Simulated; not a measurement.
## NaFeN (P6_3mc): converging the G0W0 gap

Aim: see how the G0W0 gap of NaFeN (P6_3mc) on PBE moves with empty bands and screening cutoff, and what each rung costs.

Main program and level: unnamed code; G0W0 on PBE, plane waves, PAW; PAW set soft_1.

This is a report of a sequence of runs, with most program output left out.

In doubt: one-shot GW on d or f shells is unsure (steps 2, 3, 4, 5, 6), so the values of those runs are not to be relied on.

## (1) Set-up

Symmetry: P6_3mc, No. 186, hexagonal system. The conventional cell has a = 2.979 Å, b = 2.979 Å, c = 9.678 Å, α = 90.00°, β = 90.00°, γ = 120.00°. Na has 4 N at 2.55 to 2.95 Å and 3 Fe at 2.91 Å and 6 Na at 2.98 Å nearest. Fe has 3 N at 1.78 Å nearest. Nearest to N lie 3 Fe at 1.78 Å and 4 Na at 2.55 to 2.95 Å. Farther neighbours and most contacts between anions are not listed.

The cell and positions are those that the Materials Project relaxed with its own functionals (PBE, PBE+U or r2SCAN), kept fixed.

## (2) 96 empty bands, screening to 69 eV

Now the one-shot GW correction: screening in the RPA, then the self-energy of the levels asked for. This step takes PAW set soft_1 files.

input.yaml reads:

```yaml
crystal:
  lattice:
    - [2.9791986867, 0.0, 0.0]
    - [-1.4895993434, 2.5800617456, 0.0]
    - [0.0, 0.0, 9.67759076]
  atoms:
    - { symbol: Na, position: [0.66666667, 0.33333333, 0.76069016] }
    - { symbol: Na, position: [0.33333333, 0.66666667, 0.26069016] }
    - { symbol: Fe, position: [0.0, 0.0, 0.51816637] }
    - { symbol: Fe, position: [0.0, 0.0, 0.01816637] }
    - { symbol: "N", position: [0.33333333, 0.66666667, 0.56578347] }
    - { symbol: "N", position: [0.66666667, 0.33333333, 0.06578347] }
kpoints:
  mp_grid: { grid: [6, 6, 2] }
hamiltonian:
  xc: pbe
  pseudopotentials: { kind: paw, paw: { folder: soft_1 } }
scf:
  occupations: { method: fixed }
gw:
  n_empty_bands: 96
  ecut_chi: 69
  qp_bands: [v2, c2]
  qp_kpoints: band_edges
  screening: { model: contour_deformation }
```

Started as:

```sh
$ dft run input.yaml --threads 3 --pin off --max-ram 92160MiB --backend cuda --events-out ev --progress --plain --runs-dir out --devices 1 --max-vram 13GiB
```

Wall time 20 s (1 × NVIDIA H100 80GB HBM3 (shared by 6 runs) with 3 threads of AMD EPYC 7R13 (Zen 3), shared host); peak memory 1.1 GiB; 31 s of CPU time.

This step gave:

| Item | Value |
| --- | --- |
| bands summed | 126 |
| RPA ε∞ on this mesh (eigenvalues) | 6.034, 33.97, 33.97 |
| plane waves in the screening matrix | 85 |
| q-points in the mesh | 72 |
| G0W0 gap on the mesh | 0.7674 eV |
| k of the valence top | 0.1667, 0.1667, 0 |
| k of the conduction bottom | 0.3333, 0.3333, -0.5 |
| starting gap on the mesh | 0.3366 eV |
| Z at the valence top | 0.6420 |
| Z at the conduction bottom | 0.6287 |
| least direct G0W0 gap on the computed points | 1.114 eV |

The gap on the mesh goes from 0.34 eV to 0.77 eV, a correction of +0.43 eV. Between the two edge states, bare exchange in place of the xc potential would open the gap by 6.34 eV, and correlation takes back 5.91 eV.

## (3) 273 empty bands, screening to 138 eV

Bands and screening cutoff are moved together, since each hides the error of the other.

input.yaml: that of step 2 with these lines changed.

```diff
@@ -20,4 +20,4 @@
 gw:
-  n_empty_bands: 96
-  ecut_chi: 69
+  n_empty_bands: 273
+  ecut_chi: 138
   qp_bands: [v2, c2]
```

The job ended after 23 s (1 × NVIDIA H100 80GB HBM3 (shared by 6 runs) with 3 threads; peak memory 1.4 GiB; 37 s of CPU time).

Numbers from this step:

```
bands summed                                 : 303
RPA ε∞ on this mesh (eigenvalues)            : 6.039, 33.62, 33.62
plane waves in the screening matrix          : 265
q-points in the mesh                         : 72
G0W0 gap on the mesh                         : 0.7040 eV
k of the valence top                         : 0.1667, 0.1667, 0
k of the conduction bottom                   : 0.3333, 0.3333, -0.5
starting gap on the mesh                     : 0.3366 eV
Z at the valence top                         : 0.6324
Z at the conduction bottom                   : 0.6181
least direct G0W0 gap on the computed points : 0.9914 eV
```

Against the run with 6×6×2 mesh, 96 empty bands, screening to 69 eV, PAW set soft_1 files, the gap moves by −0.06 eV.

## (4) 589 empty bands, screening to 230 eV

input.yaml: that of step 3 with these lines changed.

```diff
@@ -20,4 +20,4 @@
 gw:
-  n_empty_bands: 273
-  ecut_chi: 138
+  n_empty_bands: 589
+  ecut_chi: 230.0
   qp_bands: [v2, c2]
```

It took 68 s on 1 × NVIDIA H100 80GB HBM3 (shared by 6 runs) with 3 threads; peak memory 2.2 GiB; 2 min of CPU time.

This step gave:

| Item | Value |
| --- | --- |
| bands summed | 619 |
| RPA ε∞ on this mesh (eigenvalues) | 6.035, 33.30, 33.30 |
| plane waves in the screening matrix | 611 |
| G0W0 gap on the mesh | 0.6212 eV |
| k of the valence top | 0.1667, 0.1667, 0 |
| k of the conduction bottom | 0.3333, 0.3333, -0.5 |
| starting gap on the mesh | 0.3366 eV |
| least direct G0W0 gap on the computed points | 0.8925 eV |

Against the run with 6×6×2 mesh, 273 empty bands, screening to 138 eV, PAW set soft_1 files, the gap moves by −0.08 eV.

## (5) Changing the frequency model: 6×6×2 mesh, 589 empty bands, screening to 230 eV, plasmon pole, PAW set soft_1 files

A plasmon pole stands in for the full frequency dependence of the screening; this run shows what that costs in accuracy.

input.yaml: that of step 4 with these lines changed.

```diff
@@ -24,2 +24,2 @@
   qp_kpoints: band_edges
-  screening: { model: contour_deformation }
+  screening: { model: godby_needs }
```

The job ended after 62 s (1 × NVIDIA H100 80GB HBM3 (shared by 6 runs) with 3 threads; peak memory 3.7 GiB; 2.1 min of CPU time).

Numbers from this step:

```yaml
bands_summed: 619
plasmon_pole_fit_frequency: 33.35 eV
rpa_eps_infinity_on_this_mesh_eigenvalues: 6.035, 33.30, 33.30
plane_waves_in_the_screening_matrix: 611
g0w0_gap_on_the_mesh: 0.7659 eV
k_of_the_valence_top: 0.1667, 0.1667, 0
k_of_the_conduction_bottom: 0.3333, 0.3333, 0
starting_gap_on_the_mesh: 0.3366 eV
least_direct_g0w0_gap_on_the_computed_points: 1.025 eV
```

Against the run with 6×6×2 mesh, 589 empty bands, screening to 230 eV, PAW set soft_1 files, the gap moves by +0.14 eV.

## (6) Changing the files and raising the bands: 6×6×2 mesh, 873 empty bands, screening to 299 eV, hard PAW files

Other atomic data (hard PAW) test the pseudisation: the cutoff goes from 420 to 870 eV, with the same valence electrons. Bands and screening cutoff change too, so the step is no clean test of the files.

This step: G0W0 on PBE, plane waves, PAW.

input.yaml: that of step 5 with these lines changed.

```diff
@@ -16,3 +16,3 @@
   xc: pbe
-  pseudopotentials: { kind: paw, paw: { folder: soft_1 } }
+  pseudopotentials: { kind: paw, source: dft }
 scf:
@@ -20,6 +20,6 @@
 gw:
-  n_empty_bands: 589
-  ecut_chi: 230.0
+  n_empty_bands: 873
+  ecut_chi: 299.0
   qp_bands: [v2, c2]
   qp_kpoints: band_edges
-  screening: { model: godby_needs }
+  screening: { model: contour_deformation }
```

It took 2.6 min on 1 × NVIDIA H100 80GB HBM3 (shared by 6 runs) with 3 threads; peak memory 4.2 GiB; 4 min of CPU time.

Numbers from this step:

- bands summed: 903
- RPA ε∞ on this mesh (eigenvalues): 6.047, 33.07, 33.07
- plane waves in the screening matrix: 873
- G0W0 gap on the mesh: 0.6338 eV
- k of the valence top: 0.1667, 0.1667, 0
- k of the conduction bottom: 0.3333, 0.3333, -0.5
- starting gap on the mesh: 0.3380 eV
- least direct G0W0 gap on the computed points: 0.9066 eV

Against the run with 6×6×2 mesh, 589 empty bands, screening to 230 eV, PAW set soft_1 files, the gap moves by +0.013 eV.

## (7) The runs together

Times are wall times on 1 × NVIDIA H100 80GB HBM3 (shared by 6 runs) with 3 threads of AMD EPYC 7R13 (Zen 3), shared host, good to a factor of about two.

| mesh | files | frequency | bands summed | cutoff (eV) | start (eV) | G0W0 (eV) | time | host memory (GiB) |
| --- | --- | --- | --- | --- | --- | --- | --- | --- |
| 6×6×2 | PAW set soft_1 | contour deformation | 126 | 69 | 0.337 | 0.767 | 20 s | 1.1 |
| 6×6×2 | PAW set soft_1 | contour deformation | 303 | 138 | 0.337 | 0.704 | 23 s | 1.4 |
| 6×6×2 | PAW set soft_1 | contour deformation | 619 | 230 | 0.337 | 0.621 | 68 s | 2.2 |
| 6×6×2 | PAW set soft_1 | plasmon pole | 619 | 230 | 0.337 | 0.766 | 62 s | 3.7 |
| 6×6×2 | hard PAW | contour deformation | 903 | 299 | 0.338 | 0.634 | 2.6 min | 4.2 |

The parts of the quasiparticle energy at the two band edges (eV; QP = start + Σx + Σc − Vxc):

```
      run               edge  start      Σx     Σc     Vxc     Z     QP
126 bands        valence top   9.92  -27.52   2.52  -25.70  0.64  10.63
126 bands  conduction bottom  10.26  -24.84  -3.39  -29.37  0.63  11.40
303 bands        valence top   9.92  -27.52   2.29  -25.70  0.63  10.39
303 bands  conduction bottom  10.26  -24.82  -3.70  -29.35  0.62  11.10
619 bands        valence top   9.92  -27.52   2.18  -25.70  0.62  10.28
619 bands  conduction bottom  10.26  -24.84  -3.88  -29.37  0.61  10.90
```

## (8) Results

```yaml
126_bands_69_ev: 0.767 eV
303_bands_138_ev: 0.704 eV
619_bands_230_ev: 0.621 eV
mesh_and_start: 6×6×2, PBE
```

**Reading.** From 126 to 619 bands the gap moves by −0.15 eV while the time grows 3.5-fold. Σc changes by −0.35 eV at the valence top and −0.49 eV at the conduction bottom, so the levels themselves move more than the gap between them. The plasmon-pole model gives +0.14 eV against contour deformation, 51 % of the correction, and saved no time in this program. With hard PAW files and 903 bands the gap is 0.63 eV. The 6×6×2 mesh is coarse for this cell (its supercell is 18 Å along the shortest edge). The RPA ε∞ on it, from the PBE start, is 6.03 and 33.30; such meshes misread the long-range screening, most where the gap is narrow. The runs have no spin polarisation. For a closed low-spin shell that is the natural state; where a d or f shell is open it is a constraint, and the gap is then not the crystal's own. With d states at the gap, one-shot GW leans hard on its start. The program marks a band-edge row as in doubt, so the gap is less sure than its digits.

[Paths, hosts, dates, memory and timing lines, banners, echoed tables and standing remarks are left out of the program output.]

[Logs are printed without paths, hosts, clocks, repeated set-up lines and the standing remarks that a program may print on its own settings, such as how far it seeks lower states.]

[Runs of the session that timed out or met a known fault of the program may be left out.]

[Cells called generated may have been cut or substituted from an entry of the Crystallography Open Database or the Materials Project.]

[Hosts, paths, dates, database ids (printed as entryN), source tags and the programs' standing remarks are cut or masked in the printed files.]
